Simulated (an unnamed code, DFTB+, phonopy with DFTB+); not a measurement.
**YTl (Pm-3m): a ladder of cost for phonons**

Aim: how near do cheap force models come to DFT for the phonons of YTl (Pm-3m)?

Main program and level: unnamed code; DFT PBEsol, scalar-relativistic, plane waves, PAW (first level).

### Step 1. The structure

It takes space group Pm-3m (No. 221, cubic). Conventional cell: a = 3.751 Å, b = 3.751 Å, c = 3.751 Å, α = 90.00°, β = 90.00°, γ = 90.00°. Nearest to Y lie 8 Tl at 3.25 Å. Nearest to Tl lie 8 Y at 3.25 Å. Farther neighbours are not listed.

### Step 2. A first look

A cheap run with smearing and empty bands tells whether the crystal has a gap, which sets the smearing width and the k meshes later on.

input.yaml reads:

```yaml
crystal:
  lattice:
    - [3.751, 0.0, 0.0]
    - [0.0, 3.751, 0.0]
    - [0.0, 0.0, 3.751]
  atoms:
    - { symbol: "Y", position: [0.5, 0.5, 0.5] }
    - { symbol: Tl, position: [0.0, 0.0, 0.0] }
kpoints:
  mp_grid: { grid: [6, 6, 6] }
hamiltonian:
  xc: pbesol
scf:
  occupations: { method: gaussian, width: 0.1 }
output:
  forces: true
  stress: true
  eigenvalues: true
```

On the command line:

```sh
dft run input.yaml --threads 2 --pin off --max-ram 5120MiB --backend cpu --events-out ev --progress --plain --runs-dir out
```

Numbers of over 12 decimals in the logs are rounded to 6 here.

Log:

```text
Engine: dft, x86_64-unknown-linux-gnu
Pseudopotentials: kind: paw
Pseudopotential: Y, paw, valence charge 11, recommended cutoff 420 eV (normal), Y.paw
Pseudopotential: Tl, paw, valence charge 13, recommended cutoff 420 eV (normal), Tl.paw
Functional definition: PBEsol
  exchange = pbesol_x
  correlation = pbesol_c
Crystal: 2 atoms, lattice volume = 52.777 Å³
Basis set: ecut = 420 eV, 1021 PW (Γ), exchange–correlation on 54×54×54 points (8 copies of the dense FFT grid, shifted against one another)
Bands: 16, of which v1, the nominal top of the filled ones, is band 12 counted from 1 (11 counted from 0)
Symmetry: 48 space group operations
Space group: Pm-3m (ITA 221), of the structure as read, at distance tolerance 3.8e-5 Å
k-points: 20 of 216
Non-local potential: Y, projectors of the file, l = 0: 3, l = 1: 2, l = 2: 2, l = 3: 1
Non-local potential: Tl, projectors of the file, l = 0: 2, l = 1: 2, l = 2: 2, l = 3: 1
[...]
E_ewald      = -2019.578027
  E_core_change = 0.187038  (= ΣΔE_core)
  E_smearing   = -0.009889  (= −TS)
  E_closure    = 0.000000  (closes the sum)
  Σ components = -15091.646228   (vs F -15091.646228, Δ=0.00e0)
--- Forces (eV/Å), atoms counted from 1 ---
  atom   1  Y      0.00000000     0.00000000     0.00000000
  atom   2  Tl     0.00000000    -0.00000000    -0.00000000
  max |Σ_I F_I| component: 2.53e-29 eV/Å
--- Stress (GPa, compression-positive) ---
       -0.488132       0.000000       0.000000
        0.000000      -0.488132       0.000000
        0.000000       0.000000      -0.488132
  P = ⅓ Tr σ = -0.4881 GPa (-4.881 kbar)
--- Band table (eV; the first three rows and the last of 20) ---
  k-point 0: bands = [... 8 lower, 0.5163, 2.9213, 11.8186, 11.8186, 15.0437, 15.0437, 15.0437, 15.4755]
  k-point 1: bands = [... 8 lower, 0.5217, 3.2699, 11.2211, 11.8497, 13.8262, 13.8262, 14.1970, 15.4467]
  k-point 2: bands = [... 8 lower, 0.5324, 4.2270, 9.1553, 11.9161, 12.8872, 12.8872, 15.1383, 15.3894]
  k-point 19: bands = [... 8 lower, 0.7494, 7.6391, 9.4301, 9.4301, 9.4301, 16.2007, 16.2007, 16.2007]
[key lines of the parts left out:]
SCF converged after 6 iterations
Free energy (F): -15091.646228 eV
Fermi energy:    11.890935 eV
```

It took 0.33 s on 2 threads of AMD EPYC 9R45, shared host; peak memory 0.37 GiB; 0.55 s of CPU time.

Worked out from the results:

- pressure: -0.4881 GPa
- volume per atom: 26.39 Å³
- gap on the k-mesh: 0 eV

No gap opens on this mesh, so smearing is kept; the start stands at -0.49 GPa.

### Step 3. Relaxation

Harmonic phonons need atoms free of forces, and the cell at zero pressure is wanted, so the reference level first brings cell and atoms to rest.

input.yaml, the sections that differ from step 2:

```yaml
kpoints:
  mp_grid: { grid: [10, 10, 10] }
relax:
  adjacent_minimum: "off"
  f_tol: 0.005
  max_steps: 80
  cell: { stress_tol: 0.05 }
# crystal, hamiltonian, scf, output: as in step 2
```

Log:

```text
[...]
Crystal: 2 atoms, lattice volume = 52.777 Å³
Basis set: ecut = 420 eV, 1021 PW (Γ), exchange–correlation on 54×54×54 points (8 copies of the dense FFT grid, shifted against one another)
Bands: 16, of which v1, the nominal top of the filled ones, is band 12 counted from 1 (11 counted from 0)
Symmetry: 48 space group operations
[...]
k-points: 56 of 1000
[...]
SCF iter   1: F=—  HF=-15091.677832 eV  |F-HF|=—  |Δ(HF+E_count)|=         —  Δρ=2.86e-3  dr2=7.27e-3  ethr=1.77e-3  ⟨swp⟩=5.2  Hψ=4007  notcnv=0
[...]
SCF iter   6: F=-15091.674897 eV  HF=-15091.674897 eV  |F-HF|=3.00e-10  |Δ(HF+E_count)|=   3.80e-8  Δρ=3.60e-6  dr2=5.80e-9  ethr=4.17e-10  ⟨swp⟩=4.6  Hψ=2989  notcnv=0
SCF 1 converged in 6 iterations: F = -15091.674897 eV  dr2 = 5.80e-9
[...]
relax step   1: F+E_penalty+E_count = -15091.67489652 eV  Δ(F+E_penalty+E_count) = +0.000e0 eV  max|allowed force component| = 2.630e-30 eV/Å  Δτ_max = 0.0000 Å  P = -0.624 GPa  Ω = 52.777 Å³  (6 SCF iters, dr2 threshold 1.00e-7 eV, accepted)
[...]
relax step   2: F+E_penalty+E_count = -15091.67592723 eV  Δ(F+E_penalty+E_count) = -1.031e-3 eV  max|allowed force component| = 9.203e-31 eV/Å  Δτ_max = 0.0000 Å  P = +0.257 GPa  Ω = 52.013 Å³  energy of the carried Pulay correction = +1.312e-4 eV  (5 SCF iters, dr2 threshold 2.00e-7 eV, accepted)
[...]
relax step   4: F+E_penalty+E_count = -15091.67596995 eV  Δ(F+E_penalty+E_count) = +9.254e-5 eV  max|allowed force component| = 1.055e-29 eV/Å  Δτ_max = 0.0000 Å  P = -0.004 GPa  Ω = 52.234 Å³  stress off target by 4.09e-3 GPa  SCF on the basis re-selected at this cell (its energy is not comparable with the rows above)  (4 SCF iters)
basis re-selected at this cell: Δ(F+E_penalty+E_count) = +9.254e-5 eV, ΔP = +0.000 GPa vs the last step (what re-selecting the basis moved, of the pressure what is left beyond the Pulay correction that the steps carried, after the strain that the cell walked since its last selection, with what the two solves' SCF thresholds leave and, on support functions, any second-order correction that the steps lacked; it is no measure of the basis error at this ecutwfc). The dense FFT grid was sized anew with the basis: this SCF ran on 25×25×25 points, the steps before it on 27×27×27, so part of this shift can come from that change (see relax.cell in the input reference). [rest of the remark cut]
SCF converged after 4 iterations
Free energy (F): -15091.675970 eV
[...]
Internal energy: -15091.667549 eV  (E = F + TS)
E sigma→0 (E₀):  -15091.671759 eV
Entropy (-TS):   -0.008421 eV (-4.211 meV/atom)
Fermi energy:    12.075806 eV
[...]
--- Stress (GPa, compression-positive) ---
       -0.004091      -0.000000       0.000000
       -0.000000      -0.004091       0.000000
        0.000000       0.000000      -0.004091
  P = ⅓ Tr σ = -0.0041 GPa (-0.041 kbar)
--- Band table (eV; the first three rows and the last of 56) ---
  k-point 0: bands = [... 8 lower, 0.6545, 3.0228, 11.9622, 11.9622, 15.2259, 15.2259, 15.2259, 15.6640]
  k-point 1: bands = [... 8 lower, 0.6566, 3.1513, 11.8070, 11.9733, 14.5107, 14.5107, 14.6570, 15.6524]
  k-point 2: bands = [... 8 lower, 0.6622, 3.5278, 11.0222, 12.0033, 13.7594, 13.7594, 14.4094, 15.6221]
  k-point 55: bands = [... 8 lower, 0.8939, 7.8052, 9.5471, 9.5471, 9.5471, 16.4085, 16.4085, 16.4085]
--- Relaxed structure (3 steps of the walk, 3 accepted, 1 SCFs on fresh bases) ---
  F+E_penalty+E_count = -15091.67596995 eV   max|allowed force component| = 1.055e-29 eV/Å   (the final SCF, on the basis selected at the relaxed cell)
  cell:  # Å, volume = 52.2338 Å³
    - [3.738096, 0, 0]
    - [0, 3.738096, 0]
    - [0, 0, 3.738096]
  atoms:
    - { symbol: Y, position: [0.500000, 0.500000, 0.500000] }
    - { symbol: Tl, position: [0.0, 0, 0] }
```

Wall time 2 s (2 threads); peak memory 0.44 GiB.

Step by step:

```
step  energy less that of the first step (eV)  largest force component (eV/Å)  pressure (GPa)  volume (Å³)
   1                                   0.0000                          0.0000           -0.62        52.78
   2                                  -0.0010                          0.0000            0.26        52.01
   3                                  -0.0012                          0.0000            0.00        52.23
  4*                                  -0.0011                          0.0000            0.00        52.23
```

Relaxation steps marked * repeat the geometry before them on a plane-wave basis chosen anew for their cell, so energy and pressure can jump there.

Forces are held to the 48 operations that the run works with; a distortion that breaks them can't arise in this run.

```
conventional cell, symmetrised  before  after  change
                         a (Å)   3.751  3.738  -0.3 %
                         b (Å)   3.751  3.738  -0.3 %
                         c (Å)   3.751  3.738  -0.3 %
              volume (Å³/atom)   26.39  26.12  -1.0 %
```

The relaxed structure:

```
Y Tl
1.0
     3.73810    0.00000    0.00000
     0.00000    3.73810    0.00000
     0.00000    0.00000    3.73810
Y Tl
1 1
Direct
  0.50000 0.50000 0.50000
  0.00000 0.00000 0.00000
```

Worked out from the results:

```yaml
pressure: -0.004091 GPa
volume_per_atom: 26.12 Å³
```

### Step 4. Tight relaxation

Linear response wants forces and stress near zero, so the relaxation is tightened. Mesh or smearing change with it, which can move the cell a little.

input.yaml reads:

```yaml
crystal:
  lattice:
    - [3.7380960675, 0.0, 0.0]
    - [0.0, 3.7380960675, 0.0]
    - [0.0, 0.0, 3.7380960675]
  atoms:
    - { symbol: "Y", position: [0.5, 0.5, 0.5] }
    - { symbol: Tl, position: [0.0, 0.0, 0.0] }
kpoints:
  mp_grid: { grid: [12, 12, 12] }
hamiltonian:
  xc: pbesol
scf:
  occupations: { method: methfessel_paxton, width: 0.15 }
output:
  forces: true
  stress: true
  eigenvalues: true
relax:
  adjacent_minimum: "off"
  f_tol: 0.001
  max_steps: 60
  cell: { stress_tol: 0.01 }
```

Log:

```text
[...]
Crystal: 2 atoms, lattice volume = 52.234 Å³
Basis set: ecut = 420 eV, 1021 PW (Γ), exchange–correlation on 50×50×50 points (8 copies of the dense FFT grid, shifted against one another)
Bands: 16, of which v1, the nominal top of the filled ones, is band 12 counted from 1 (11 counted from 0)
Symmetry: 48 space group operations
[...]
k-points: 84 of 1728
[...]
SCF iter   1: F=—  HF=-15091.679673 eV  |F-HF|=—  |Δ(HF+E_count)|=         —  Δρ=3.12e-3  dr2=9.87e-3  ethr=1.77e-3  ⟨swp⟩=5.1  Hψ=5898  notcnv=0
[...]
SCF iter   5: F=-15091.675814 eV  HF=-15091.675814 eV  |F-HF|=4.03e-8  |Δ(HF+E_count)|=   3.97e-7  S|Δr|=    0.00e0  Δρ=1.75e-5  dr2=8.81e-8  ethr=4.17e-10  ⟨swp⟩=4.0  Hψ=5948  notcnv=0
SCF 1 converged in 5 iterations: F = -15091.675814 eV  dr2 = 8.81e-8
[...]
relax step   1: F+E_penalty+E_count = -15091.67581359 eV  Δ(F+E_penalty+E_count) = +0.000e0 eV  max|allowed force component| = 2.261e-29 eV/Å  Δτ_max = 0.0000 Å  P = -0.142 GPa  Ω = 52.234 Å³  (5 SCF iters, dr2 threshold 1.00e-7 eV, accepted)
[...]
relax step   2: F+E_penalty+E_count = -15091.67588667 eV  Δ(F+E_penalty+E_count) = -7.308e-5 eV  max|allowed force component| = 4.602e-31 eV/Å  Δτ_max = 0.0000 Å  P = +0.062 GPa  Ω = 52.062 Å³  energy of the carried Pulay correction = +2.969e-5 eV  (4 SCF iters, dr2 threshold 5.04e-8 eV, accepted)
[...]
relax step   4: F+E_penalty+E_count = -15091.67587340 eV  Δ(F+E_penalty+E_count) = +1.422e-5 eV  max|allowed force component| = 1.052e-29 eV/Å  Δτ_max = 0.0000 Å  P = -0.000 GPa  Ω = 52.114 Å³  stress off target by 1.96e-4 GPa  SCF on the basis re-selected at this cell (its energy is not comparable with the rows above)  (5 SCF iters)
[...]
SCF converged after 5 iterations
Stability not checked: this state was not tested for a lower state beside it, because cold or Methfessel-Paxton smearing, or corrected tetrahedra, fill the levels in a way that the test cannot read (fill_not_monotonic; see scf.lower_state_search)
Free energy (F): -15091.675873 eV
[...]
Internal energy: -15091.674160 eV  (E = F + TS)
E sigma→0 (E₀):  -15091.675445 eV
Entropy (-TS):   -0.001713 eV (-0.857 meV/atom)
Fermi energy:    12.122847 eV
[...]
--- Stress (GPa, compression-positive) ---
       -0.000196       0.000000       0.000000
        0.000000      -0.000196       0.000000
        0.000000       0.000000      -0.000196
  P = ⅓ Tr σ = -0.0002 GPa (-0.002 kbar)
--- Band table (eV; the first three rows and the last of 84) ---
  k-point 0: bands = [... 8 lower, 0.6722, 3.0405, 12.0002, 12.0002, 15.2633, 15.2633, 15.2633, 15.7159]
  k-point 1: bands = [... 8 lower, 0.6737, 3.1302, 11.9009, 12.0079, 14.6895, 14.6895, 14.8186, 15.7077]
  k-point 2: bands = [... 8 lower, 0.6778, 3.3949, 11.4046, 12.0296, 14.0328, 14.0328, 14.4228, 15.6853]
  k-point 83: bands = [... 8 lower, 0.9127, 7.8331, 9.5731, 9.5731, 9.5731, 16.4570, 16.4570, 16.4570]
--- Relaxed structure (3 steps of the walk, 3 accepted, 1 SCFs on fresh bases) ---
[...]
cell:  # Å, volume = 52.1138 Å³
    - [3.735232, 0, 0]
    - [0, 3.735232, 0.0]
    - [0, 0.0, 3.735232]
  atoms:
    - { symbol: Y, position: [0.500000, 0.5, 0.500000] }
    - { symbol: Tl, position: [0, 0, 0] }
```

Run time: 2.7 s. Hardware: 2 threads; peak memory 0.45 GiB.

Little changed from the start: no atom moved by 0.005 Å and no cell edge by 0.1 %.

Numbers from this step:

```
pressure        : -1.96e-4 GPa
volume per atom : 26.06 Å³
```

The pressure is down to 2.0e-4 GPa, small enough for phonons.

### Step 5. Linear response in the unnamed code

Linear response needs no supercell and no finite shift, so it serves as the reference.

input.yaml reads:

```yaml
crystal:
  lattice:
    - [3.7352322491, 0.0, 0.0]
    - [0.0, 3.7352322491, 0.0]
    - [0.0, 0.0, 3.7352322491]
  atoms:
    - { symbol: "Y", position: [0.5, 0.5, 0.5] }
    - { symbol: Tl, position: [0.0, 0.0, 0.0] }
kpoints:
  mp_grid: { grid: [12, 12, 12] }
hamiltonian:
  xc: pbesol
scf:
  occupations: { method: methfessel_paxton, width: 0.15 }
output:
  eigenvalues: true
phonons:
  method: dfpt
  qmesh: [3, 3, 3]
  temperatures: { t_max: 1000, t_step: 50 }
  qpath:
    path:
      - [[0.0, 0.0, 0.0], [0.0, 0.5, 0.0], [0.5, 0.5, 0.0], [0.0, 0.0, 0.0], [0.5, 0.5, 0.5], [0.0, 0.5, 0.0]]
      - [[0.5, 0.5, 0.5], [0.5, 0.5, 0.0]]
    npoints: 12
```

Log:

```text
[...]
Crystal: 2 atoms, lattice volume = 52.114 Å³
Basis set: ecut = 420 eV, 1021 PW (Γ), exchange–correlation on 50×50×50 points (8 copies of the dense FFT grid, shifted against one another)
Bands: 16, of which v1, the nominal top of the filled ones, is band 12 counted from 1 (11 counted from 0)
Symmetry: 48 space group operations
k-points: 84 of 1728
[...]
SCF iter   1: F=—  HF=-15091.679712 eV  |F-HF|=—  |Δ(HF+E_count)|=         —  Δρ=3.14e-3  dr2=1.00e-2  ethr=1.77e-3  ⟨swp⟩=5.1  Hψ=5886  notcnv=0
[...]
SCF iter   8: F=-15091.675873 eV  HF=-15091.675873 eV  |F-HF|=3.64e-12  |Δ(HF+E_count)|=  5.46e-11  S|Δr|=    0.00e0  Δρ=1.08e-7  dr2=6.24e-12  ethr=1.00e-12  ⟨swp⟩=4.0  Hψ=6133  notcnv=0
SCF 1 converged in 8 iterations: F = -15091.675873 eV  dr2 = 6.24e-12
[...]
SCF iter   3: F=-15091.675873 eV  HF=-15091.675873 eV  |F-HF|=7.28e-12  |Δ(HF+E_count)|=  5.46e-12  S|Δr|=    0.00e0  Δρ=1.21e-7  dr2=8.16e-12  ethr=1.00e-12  ⟨swp⟩=1.3  Hψ=3266  notcnv=0
SCF 2 converged in 3 iterations: F = -15091.675873 eV  dr2 = 8.16e-12
phonons: the bands overlap, so this run is a metal and interpolates without the dipole-dipole term. If the crystal is really an insulator or semiconductor, its LO-TO splitting is missing
NSCF: frozen V_eff on 84 k-points
[...]
DFPT response loops at q = (0, 0, 0) (fractional): preconditioner auto → Kerker (q_TF=auto, 2.398 Å⁻¹) (partly filled bands, converged f_vac=0.000); β = 1.00, the filter's whole step (`scf.mixing.beta` (0.50) is not read by the response loops under this deck's `scf.mixing.preconditioner`; to damp them name `kerker` or `kerker_dos`, under which they read `scf.mixing.beta`, and type it under 1.00, their step now; both keys bind the ground state too); Broyden in place of MSR1
[...]
SCF converged after 8 iterations
[...]
Free energy (F): -15091.675873 eV
[...]
Internal energy: -15091.674160 eV  (E = F + TS)
E sigma→0 (E₀):  -15091.675445 eV
Entropy (-TS):   -0.001713 eV (-0.857 meV/atom)
Fermi energy:    12.122847 eV
[...]
--- Band table (eV; the first three rows and the last of 84) ---
  k-point 0: bands = [... 8 lower, 0.6722, 3.0405, 12.0002, 12.0002, 15.2633, 15.2633, 15.2633, 15.7159]
  k-point 1: bands = [... 8 lower, 0.6737, 3.1302, 11.9009, 12.0079, 14.6895, 14.6895, 14.8186, 15.7077]
  k-point 2: bands = [... 8 lower, 0.6778, 3.3949, 11.4046, 12.0296, 14.0328, 14.0328, 14.4228, 15.6853]
  k-point 83: bands = [... 8 lower, 0.9127, 7.8331, 9.5731, 9.5731, 9.5731, 16.4570, 16.4570, 16.4570]
--- Phonons (Γ-DFPT): 2 representative perturbations + reference (Σ response iterations 5) ---
  ASR residual: 3.181e-5 → 0.000e0 eV/Å²; symmetrization residual: 1.587e-5 eV/Å²
  ASR residual per site (eV/Å²): 3.18e-5 1.59e-5
  Γ frequencies (cm⁻¹): 0.00 0.00 0.00 101.24 101.24 101.24
--- Phonons (arbitrary-q DFPT): 4 irreducible q on the 3×3×3 mesh ---
  q = [0.0000, 0.0000, 0.0000] (star 1, of the zone-centre solve; hermiticity 1.36e-5, symmetrization 6.78e-13): -0.00 -0.00 0.00 101.24 101.24 101.24
  q = [0.0000, 0.0000, 0.3333] (star 6, 4 solved perturbations in 1848 linear systems a pass and spin channel, the states on 588 of 1728 k-point pairs; hermiticity 9.19e-6, symmetrization 1.42e-11): 48.92 48.92 69.36 100.07 100.07 137.72
[...]
q = [0.3333, 0.3333, 0.3333] (star 8, 2 solved perturbations on 936 of 1728 k-point pairs; hermiticity 6.06e-6, symmetrization 4.33e-12): 57.93 57.93 59.08 136.99 136.99 145.44
  sum rule: each row above includes the acoustic sum rule's correction from the zone centre's row sums; it moved no ω² by more than (0.31 cm⁻¹)²
  mesh force constants: q→R imaginary residual 1.64e-16; ASR residual 3.181e-5 → 0.000e0 eV/Å²; symmetrization residual 7.105e-15 eV/Å²
  interpolated dispersion: 74 rows × 6 modes
  density of states and harmonic sums: on the 18×18×18 q-mesh, interpolated from the force constants of a 3×3×3 supercell (no non-analytic term)
  largest difference from the sums on the solved wave vectors: F 3.41e-2 eV, S 4.18e-5 and C_V 7.76e-6 eV/K
  zero-point energy: 0.033472 eV/cell   skipped modes (ω ≤ 0): 10, of them read as no rigid motion or as one in doubt: 7 (2.058e-2 modes/cell left out, lowest -12.22 cm⁻¹)   left out of the sums: 3.52e-3 of the cell's modes: C_V's classical limit lies that fraction below 3 k_B per atom; for a crystal, a wire or a layer, F and S can be off by more, and a phonons.interpolated_qmesh denser along its periods is the remedy for the sampling
```

Elapsed: 91 s, on 2 threads; peak memory 2.1 GiB; 3 min of CPU time.

Numbers from this step:

| Property | Result |
| --- | --- |
| sum-rule residual before enforcement | 3.18e-5 eV/Å² |
| lowest frequency on the path | -12.22 cm⁻¹ |
| share of modes beyond 3i cm⁻¹ on the dense interpolated mesh | 0.003 |
| highest optical zone-centre mode (no LO-TO term) | 101.2 cm⁻¹ |
| lowest optical zone-centre mode | 101.2 cm⁻¹ |
| lowest mode on the q mesh (acoustic ones at the zone centre apart) | 30.81 cm⁻¹ |

Frequencies (cm⁻¹) at each irreducible wavevector; negative means imaginary. Frequencies by wavevector:

```
       q (fractions)  star  mode 1  mode 2  mode 3  mode 4  mode 5  mode 6
               0 0 0     1       0       0       0   101.2   101.2   101.2
          0 0 0.3333     6   48.92   48.92   69.36   100.1   100.1   137.7
     0 0.3333 0.3333    12   30.81   56.19   65.52   86.84   144.4   155.6
0.3333 0.3333 0.3333     8   57.93   57.93   59.08     137     137   145.4
```

No LO-TO term; unit eigenvectors of the mass-weighted matrix. Modes at Γ, with each element's share of the kinetic energy:

```
mode  frequency (cm⁻¹)  symmetry  Y %  Tl %
   1               0.0       T1u   30    70
   2               0.0       T1u   30    70
   3               0.0       T1u   30    70
   4             101.2       T1u   70    30
   5             101.2       T1u   70    30
   6             101.2       T1u   70    30
```

Displacements in mode 6 (101.2 cm⁻¹), the largest set to 1:
```
Y1   0.00  0.01  1.00
Tl2  0.00  0.00 -0.44
```

The lowest mode on the 3×3×3 mesh, acoustic ones at Γ apart, lies at 31 cm⁻¹. Between the solved points the interpolation dips to 12i cm⁻¹, which a larger supercell would have to confirm.

(Part 1 of 3 ends here.)

[Host names and launcher messages were left out of these logs when they were recorded.]

[Logs are printed without paths, hosts, clocks, repeated set-up lines and the standing remarks that a program may print on its own settings, such as how far it seeks lower states.]

[Hosts, paths, dates, database ids (printed as entryN), source tags and the programs' standing remarks are cut or masked in the printed files.]
